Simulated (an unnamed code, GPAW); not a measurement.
# HfZrBr2 (model structure): what the settings do to the optical spectrum

Settings are changed, step by step, from a base run on HfZrBr2 (model structure). The cell was made here by substitution or stacking, whether or not such a phase is known. The cell is first relaxed with the unnamed code.

Main program and level: GPAW 26.7.0; DFT, RPBE, plane-wave PAW (GPAW data sets), scalar-relativistic, RPA, optical limit.

## (1) Starting point

The cell holds 4 atoms: 1 Hf, 1 Zr and 2 Br. Its edges and angles: a = 3.454 Å, b = 3.454 Å, c = 36.483 Å, α = 90.0°, β = 90.0°, γ = 120.0°. The Zr of the upper face replaced by Hf in a single layer of ZrBr. Vacuum lies along c. The height across the vacuum is the one that the program set for its solve, not the one typed.

## (2) Relaxation

Spectra hang on bond lengths, so the cell is first brought to its minimum.

This step: DFT, RPBE, plane-wave PAW, default files, scalar-relativistic, relaxation (unnamed code).

input.yaml

```yaml
crystal:
  lattice:
    - [3.4543871521, 2.9e-09, 0.0]
    - [-1.7271935785, 2.9915870268, 0.0]
    - [0.0, 0.0, 22.34130055]
  atoms:
    - { symbol: Hf, position: [0.0, 0.0, 0.55520949] }
    - { symbol: Zr, position: [0.3333333333, 0.6666666667, 0.44479051] }
    - { symbol: Br, position: [0.0, 0.0, 0.35808121] }
    - { symbol: Br, position: [0.3333333333, 0.6666666667, 0.64191879] }
  periodic: [true, true, false]
kpoints:
  mp_grid: { grid: [8, 8, 1] }
scf:
  occupations: { method: fermi_dirac, width: 0.05 }
hamiltonian:
  xc: rpbe
output:
  forces: true
  stress: true
relax:
  f_tol: 0.02
  max_steps: 50
  cell: {}
```

On the command line:

```console
> dft run input.yaml --threads 1 --pin off --max-ram 4096MiB --backend cpu --events-out ev --progress --plain --runs-dir out
```

Numbers of over 12 decimals in the logs are rounded to 6 here.

What it wrote:

```text
[...]
cell:  # Å, volume = 380.5925 Å³
    - [3.470738, 2.8780674341629085e-9, 0]
    - [-1.735369, 3.005748, 0]
    - [0, 0, 36.482601]
  atoms:
    - { symbol: Hf, position: [-1.8931186755326672e-17, -1.828998223835323e-17, 0.339454] }
    - { symbol: Zr, position: [0.333333, 0.666667, 0.272613] }
    - { symbol: Br, position: [-1.8716577251540217e-17, -1.8397286990862934e-17, 0.219010] }
    - { symbol: Br, position: [0.333333, 0.666667, 0.393687] }
[key lines of the parts left out:]
SCF converged after 6 iterations
Free energy (F): -25506.885798 eV
Fermi energy:    -3.908338 eV
P = ½ c Tr σ = 0.0106 N/m
```

It took 67 s on 1 thread of Arm Neoverse V2, shared host; peak memory 0.54 GiB.

With the open boundary the program solves in a cell lengthened to 36.5 Å along the normal; volumes below are of that cell.

Relaxation path:

```
step  energy less that of the first step (eV)  largest force component (eV/Å)  volume (Å³)
   1                                   0.0000                          0.4229       377.01
   2                                   0.0352                          0.9954       380.02
   3                                  -0.0120                          0.0277       379.98
   4                                  -0.0121                          0.0103       381.13
   5                                  -0.0121                          0.0027       380.59
  6*                                  -0.0123                          0.0027       380.59
```

Relaxation steps marked * repeat the geometry before them on a plane-wave basis chosen anew for their cell, so energy and pressure can jump there. Relaxation step 2 was tried and not accepted.

Forces are held to the 6 operations that the run works with; a distortion that breaks them can't arise in this run.

```
cell as run  before  after  change
      a (Å)   3.454  3.471  +0.5 %
      b (Å)   3.454  3.471  +0.5 %
```

The atoms that moved most (Å, along periodic axes as changes of fractional coordinates times the final cell, across vacuum about the mean position):

```
atom     dx     dy      dz  length
 Br4  0.000  0.000   0.021   0.021
 Hf1  0.000  0.000  -0.020   0.020
 Br3  0.000  0.000  -0.010   0.010
 Zr2  0.000  0.000   0.008   0.008
```

The relaxed structure:

```xyz
4
Lattice="3.4707 0.0000 0.0000 -1.7354 3.0057 0.0000 0.0000 0.0000 36.4826" Properties=species:S:1:pos:R:3
Hf    0.0000    0.0000   12.3842
Zr    0.0000    2.0038    9.9456
Br    0.0000    0.0000    7.9901
Br    0.0000    2.0038   14.3627
```

The relaxation ends with a largest force component of 0.0027 eV/Å.

## (3) Ground state

The self-consistent density comes first; it also tells whether there is a gap, which decides the occupations and the need for a Drude term.

This step: DFT, RPBE, plane-wave PAW (GPAW data sets), scalar-relativistic, ground state (GPAW 26.7.0).

The cell differs from the one that the last finished run ended in (c 36.483 → 22.341 Å).

gs.py

```python
from ase import Atoms
from ase.dft.bandgap import bandgap
from gpaw import GPAW, PW, FermiDirac

atoms = Atoms(['Hf', 'Zr', 'Br', 'Br'],
              cell=[[3.470738430634, 0.000000002893, 0.000000000000],
                    [-1.735369217823, 3.005747649374, 0.000000000000],
                    [0.000000000000, 0.000000000000, 22.341300550000]],
              scaled_positions=[[1.000000000000, 1.000000000000, 0.554058987500],
                                [0.333333333333, 0.666666666667, 0.444910981400],
                                [1.000000000000, 1.000000000000, 0.357379032000],
                                [0.333333333333, 0.666666666667, 0.642620968000]],
              pbc=[True, True, False])
atoms.calc = GPAW(mode=PW(450), xc='RPBE', kpts={'size': (7, 7, 1), 'gamma': True},
                  occupations=FermiDirac(0.05), maxiter=150, txt='gs.txt')
print('energy (eV)', atoms.get_potential_energy())
print('Fermi level (eV)', atoms.calc.get_fermi_level())
print('valence electrons', atoms.calc.get_number_of_electrons())
print('gap (eV)', bandgap(atoms.calc, output=None)[0])
print('direct gap (eV)', bandgap(atoms.calc, direct=True, output=None)[0])
atoms.calc.write('gs.gpw')
```

On the command line:

```console
> OMP_NUM_THREADS=1 python gs.py
```

What it wrote:

```text
__  _  _
 | _ |_)|_||  |
 |__||  | ||/\| - 26.7.0

Versions:
  Python: 3.12.14
  ASE:    3.29.0
  Numpy:  2.5.5
  Scipy:  1.18.1
  Libxc:  7.0.0

Input parameters:
  mode=PW(ecut=450.000000),
  kpts=MonkhorstPack(size=(7, 7, 1), gamma=True),
  maxiter=150,
  occupations=Occupations(name='fermi-dirac', width=0.05, fixmagmom=False),
  xc=XC(name='RPBE')

Diagonalizing LCAO Hamiltonian
Converting LCAO to pw mode

[...]
|          0 |       -61.736 |     2.000 |
|        ... |               |           |
|         10 |        -5.706 |     2.000 |
|         11 |        -4.895 |     2.000 |
[...]
|         25 |         4.128 |     0.000 |
|         26 |         4.128 |     0.000 |

No gap
No difference between direct/indirect transitions
vacuum-level: 4.809  # V

--- standard output ---
energy (eV) -20.380680
Fermi level (eV) 0.919792
valence electrons 38.0
gap (eV) 0.0
direct gap (eV) 0.0
[key lines of the parts left out:]
Converged in 14 steps
Free energy:     -20.390957
dipole moment: (34.682224, -20.023813, 0.012294)  # |e|*Ang
```

Numbers from this step:

| Property | Result |
| --- | --- |
| energy | -20.38 eV |
| Fermi energy | 0.9198 eV |
| electrons | 38 |

There are states at the Fermi level within the smearing, so the occupations stay smeared and the carriers get a Drude term.

## (4) Bands for the response

At the fixed density, many empty bands are solved on the mesh of the response, since the spectrum sums over them.

This step: DFT, RPBE, plane-wave PAW (GPAW data sets), scalar-relativistic, bands at fixed density (GPAW 26.7.0).

nscf.py

```python
from ase.dft.bandgap import bandgap
from gpaw import GPAW, FermiDirac

calc = GPAW('gs.gpw').fixed_density(kpts={'size': (30, 30, 1), 'gamma': True}, nbands=68, convergence={'bands': 62},
                                    occupations=FermiDirac(0.05), txt='nscf.txt')
print('gap (eV)', bandgap(calc, output=None)[0])
print('direct gap (eV)', bandgap(calc, direct=True, output=None)[0])
print('top band over the Fermi level (eV)', min(calc.get_eigenvalues(kpt=k)[61] for k in range(len(calc.get_ibz_k_points()))) - calc.get_fermi_level())
calc.write('full.gpw', mode='all')
```

On the command line:

```console
> OMP_NUM_THREADS=1 python nscf.py
```

What it wrote:

```text
Diagonalizing LCAO Hamiltonian
Converting LCAO to pw mode
convergence criteria:
- Maximum integral of absolute [eigenst]ate change: 4e-08 eV^2 / valence electron
maximum number of iterations: 150

SCF iterations
|iter     |      energy | eigst |  dens |
|iter:   1||             | +3.23 |       |
|iter:   2||             | +2.06 |       |
|iter:   3||             | +1.08 |       |
[...]
|iter:  22||             | -7.16 |       |
|iter:  23||             | -7.23 |       |
|iter:  24||             | -7.47c|       |
SCF steps: 24
  __  _  _
 | _ |_)|_||  |
 |__||  | ||/\| - 26.7.0

Versions:
  Python: 3.12.14
  ASE:    3.29.0
  Numpy:  2.5.5
  Scipy:  1.18.1
  Libxc:  7.0.0

Input parameters:
  mode=PW(ecut=450.000000),
  convergence={'bands': 62},
  gpts=array([ 18,  18, 112]),
  kpts=MonkhorstPack(size=(30, 30, 1), gamma=True),
  maxiter=150,
  nbands=68,
  occupations=Occupations(name='fermi-dirac', width=0.05, fixmagmom=False),
  parallel={},
  xc=XC(name='RPBE')

--- standard output ---
gap (eV) 0.0
direct gap (eV) 0.0
top band over the Fermi level (eV) 16.334565
```

## (5) Dielectric function, RPA

Local fields let the induced charge screen the field inside the cell, which as a rule lowers ε, most along directions where the density is uneven.

This step: DFT, RPBE, plane-wave PAW (GPAW data sets), scalar-relativistic, RPA, optical limit (GPAW 26.7.0).

df.py

```python
from gpaw.response.df import DielectricFunction

df = DielectricFunction('full.gpw', frequencies={'type': 'nonlinear', 'domega0': 0.03, 'omega2': 8},
                        ecut=30,
                        eta=0.1,
                        nbands=62,
                        truncation='2D',
                        rate=0.05,
                        txt='df.txt')
for direction in ['x', 'z']:
    df.get_polarizability(xc='RPA', direction=direction, filename=f'df_{direction}.csv')
```

On the command line:

```console
> OMP_NUM_THREADS=1 python df.py
```

What it wrote:

```text
Using integrator: PointIntegrator
NonLinearFrequencyDescriptor(from 0.000 to 82.780 eV, 523 points)
Nonperiodic BCs:  [False False  True]
Using integrator: PointIntegrator
NonLinearFrequencyDescriptor(from 0.000 to 82.780 eV, 523 points)
Nonperiodic BCs:  [False False  True]
Using integrator: PointIntegrator

Calculating chi0 body with:
    Ground state adapter containing:
    Number of spins: 1
    Number of kpoints: 900
    Number of irreducible kpoints: 91
    Number of completely occupied states: 18
    Number of partially occupied states: 21

[...]
Integral kind: spectral function wings

Calculating drude chi0 with:
    Number of frequency points:523
    Plasma frequency decay rate: 0.05 eV

    Ground state adapter containing:
    Number of spins: 1
    Number of kpoints: 900
    Number of irreducible kpoints: 91
    Number of completely occupied states: 18
    Number of partially occupied states: 21

Symmetries of q_c:
    Direct symmetries (Uq -> q): 6
    Indirect symmetries (TUq -> q): 6
In total 12 allowed symmetries.

91 groups of equivalent kpoints. 89.888889% reduction.

Integral kind: intraband
Plasma frequency:
[[1.58+0.j 0.  +0.j 0.  +0.j]
 [0.  +0.j 1.58+0.j 0.  +0.j]
 [0.  +0.j 0.  +0.j 0.02+0.j]]
```

This step gave:

```
strongest absorbance peak : 4.372 eV
peak absorbance           : 15.73 %
```

The absorbance of the free sheet, E ∥ x has structure finer than the step of the table below, so its rows give means over 0.5 eV, whole bins alone (the curve runs from 0.305 to 16.2 eV). Peaks (eV: height): 1.84: 12.7, 4.38: 15.7, 6.39: 13.6, 7.10: 13.9, 8.45: 13.3, 10.52: 13.1.

The absorbance of the free sheet, E ∥ x by photon energy; means over each step:

```
photon energy (eV)  absorbance of the free sheet, E ∥ x (%)
               1.0                                     6.65
               1.5                                     8.69
               2.0                                     10.6
               2.5                                     6.49
               3.0                                     4.93
               3.5                                     6.48
               4.0                                     9.86
               4.5                                     13.5
               5.0                                     9.38
               5.5                                     10.3
               6.0                                     12.5
               6.5                                     12.8
               7.0                                     13.0
               7.5                                     12.5
               8.0                                     10.9
               8.5                                     12.5
               9.0                                     10.9
               9.5                                     10.3
              10.0                                     11.6
              10.5                                     12.7
              11.0                                     10.6
              11.5                                     10.1
              12.0                                     10.6
              12.5                                     11.0
              13.0                                     10.2
              13.5                                     9.86
              14.0                                     10.3
              14.5                                     9.37
              15.0                                     7.61
              15.5                                     7.91
```

## (6) Broadening, 0.3 eV

The broadening is typed; it stands in for lifetimes and for the finite mesh, and it sets peak heights.

df.py, as its differences from that of step 5:

```diff
@@ -4,3 +4,3 @@
                         ecut=30,
-                        eta=0.1,
+                        eta=0.3,
                         nbands=62,
@@ -9,3 +9,3 @@
                         txt='df.txt')
-for direction in ['x', 'z']:
+for direction in ['x']:
     df.get_polarizability(xc='RPA', direction=direction, filename=f'df_{direction}.csv')
```

On the command line:

```console
> OMP_NUM_THREADS=1 python df.py
```

What it wrote:

```text
Using integrator: PointIntegrator
NonLinearFrequencyDescriptor(from 0.000 to 82.780 eV, 523 points)
Nonperiodic BCs:  [False False  True]
Using integrator: PointIntegrator
NonLinearFrequencyDescriptor(from 0.000 to 82.780 eV, 523 points)
Nonperiodic BCs:  [False False  True]
Using integrator: PointIntegrator

Calculating chi0 body with:
    Ground state adapter containing:
    Number of spins: 1
    Number of kpoints: 900
    Number of irreducible kpoints: 91
    Number of completely occupied states: 18
    Number of partially occupied states: 21

[...]
Integral kind: spectral function wings

Calculating drude chi0 with:
    Number of frequency points:523
    Plasma frequency decay rate: 0.05 eV

    Ground state adapter containing:
    Number of spins: 1
    Number of kpoints: 900
    Number of irreducible kpoints: 91
    Number of completely occupied states: 18
    Number of partially occupied states: 21

Symmetries of q_c:
    Direct symmetries (Uq -> q): 6
    Indirect symmetries (TUq -> q): 6
In total 12 allowed symmetries.

91 groups of equivalent kpoints. 89.888889% reduction.

Integral kind: intraband
Plasma frequency:
[[1.58+0.j 0.  +0.j 0.  +0.j]
 [0.  +0.j 1.58+0.j 0.  +0.j]
 [0.  +0.j 0.  +0.j 0.02+0.j]]
```

Read-outs, printed or worked out from the files:

* strongest absorbance peak: 7.152 eV
* peak absorbance: 12.72 %

The absorbance of the free sheet has structure finer than the step of the table below, so its rows give means over 0.5 eV, whole bins alone (the curve runs from 0.305 to 16.2 eV). Peaks (eV: height): base run 1.84: 12.7, 4.38: 15.7, 6.39: 13.6, 7.10: 13.9, 8.45: 13.3, 10.52: 13.1; broadening, 0.3 eV 1.88: 9.57, 4.42: 12.1, 7.15: 12.7, 10.45: 12.0.

The runs together. The absorbance of the free sheet by photon energy; means over each step:

```
photon energy (eV)  base run (%)  broadening, 0.3 eV (%)
               1.0          6.65                    5.40
               1.5          8.69                    7.77
               2.0          10.6                    9.08
               2.5          6.49                    7.01
               3.0          4.93                    5.91
               3.5          6.48                    6.93
               4.0          9.86                    9.63
               4.5          13.5                    11.7
               5.0          9.38                    10.0
               5.5          10.3                    10.5
               6.0          12.5                    11.9
               6.5          12.8                    12.4
               7.0          13.0                    12.5
               7.5          12.5                    12.2
               8.0          10.9                    11.4
               8.5          12.5                    11.9
               9.0          10.9                    11.1
               9.5          10.3                    10.7
              10.0          11.6                    11.4
              10.5          12.7                    11.8
              11.0          10.6                    10.8
              11.5          10.1                    10.4
              12.0          10.6                    10.6
              12.5          11.0                    10.7
              13.0          10.2                    10.2
              13.5          9.86                    9.89
              14.0          10.3                    9.92
              14.5          9.37                    9.20
              15.0          7.61                    8.06
              15.5          7.91                    7.80
```

The strongest peak, at 4.37 eV before, now lies at 7.15 eV (another peak of like height takes the lead).

## (7) Local-field cutoff, 20 eV

The size of the dielectric matrix is changed.

df.py

```python
from gpaw.response.df import DielectricFunction

df = DielectricFunction('full.gpw', frequencies={'type': 'nonlinear', 'domega0': 0.03, 'omega2': 8},
                        ecut=20,
                        eta=0.1,
                        nbands=62,
                        truncation='2D',
                        rate=0.05,
                        txt='df.txt')
for direction in ['z']:
    df.get_polarizability(xc='RPA', direction=direction, filename=f'df_{direction}.csv')
```

On the command line:

```console
> OMP_NUM_THREADS=1 python df.py
```

What it wrote:

```text
Using integrator: PointIntegrator
NonLinearFrequencyDescriptor(from 0.000 to 82.780 eV, 523 points)
Nonperiodic BCs:  [False False  True]
Using integrator: PointIntegrator
NonLinearFrequencyDescriptor(from 0.000 to 82.780 eV, 523 points)
Nonperiodic BCs:  [False False  True]
Using integrator: PointIntegrator

Calculating chi0 body with:
    Ground state adapter containing:
    Number of spins: 1
    Number of kpoints: 900
    Number of irreducible kpoints: 91
    Number of completely occupied states: 18
    Number of partially occupied states: 21

[...]
Integral kind: spectral function wings

Calculating drude chi0 with:
    Number of frequency points:523
    Plasma frequency decay rate: 0.05 eV

    Ground state adapter containing:
    Number of spins: 1
    Number of kpoints: 900
    Number of irreducible kpoints: 91
    Number of completely occupied states: 18
    Number of partially occupied states: 21

Symmetries of q_c:
    Direct symmetries (Uq -> q): 6
    Indirect symmetries (TUq -> q): 6
In total 12 allowed symmetries.

91 groups of equivalent kpoints. 89.888889% reduction.

Integral kind: intraband
Plasma frequency:
[[1.58+0.j 0.  +0.j 0.  +0.j]
 [0.  +0.j 1.58+0.j 0.  +0.j]
 [0.  +0.j 0.  +0.j 0.02+0.j]]
```

The local-field cutoff is low, so local fields may not be converged.

The runs together. Table of Im polarisability per area by photon energy; read off at these points:

```
photon energy (eV)  base run (Å)  local-field cutoff, 20 eV (Å)
                 1       0.00262                        0.00263
                 2       0.00706                        0.00674
                 3        0.0154                         0.0163
                 4        0.0208                         0.0202
                 5        0.0440                         0.0428
                 6        0.0476                         0.0461
                 7        0.0852                         0.0838
                 8        0.0624                         0.0626
                 9         0.155                          0.158
                10         0.260                          0.258
                11         0.252                          0.244
                12         0.228                          0.221
                13         0.288                          0.285
                14         0.432                          0.437
                15         0.579                          0.530
                16         0.677                          0.650
```

[end of part 1 of 2]

[Machine, clock and banner lines and Python warnings are left out of the logs.]

[Logs are printed without paths, hosts, clocks, repeated set-up lines and the standing remarks that a program may print on its own settings, such as how far it seeks lower states.]

[Hosts, paths, dates, database ids (printed as entryN), source tags and the programs' standing remarks are cut or masked in the printed files.]
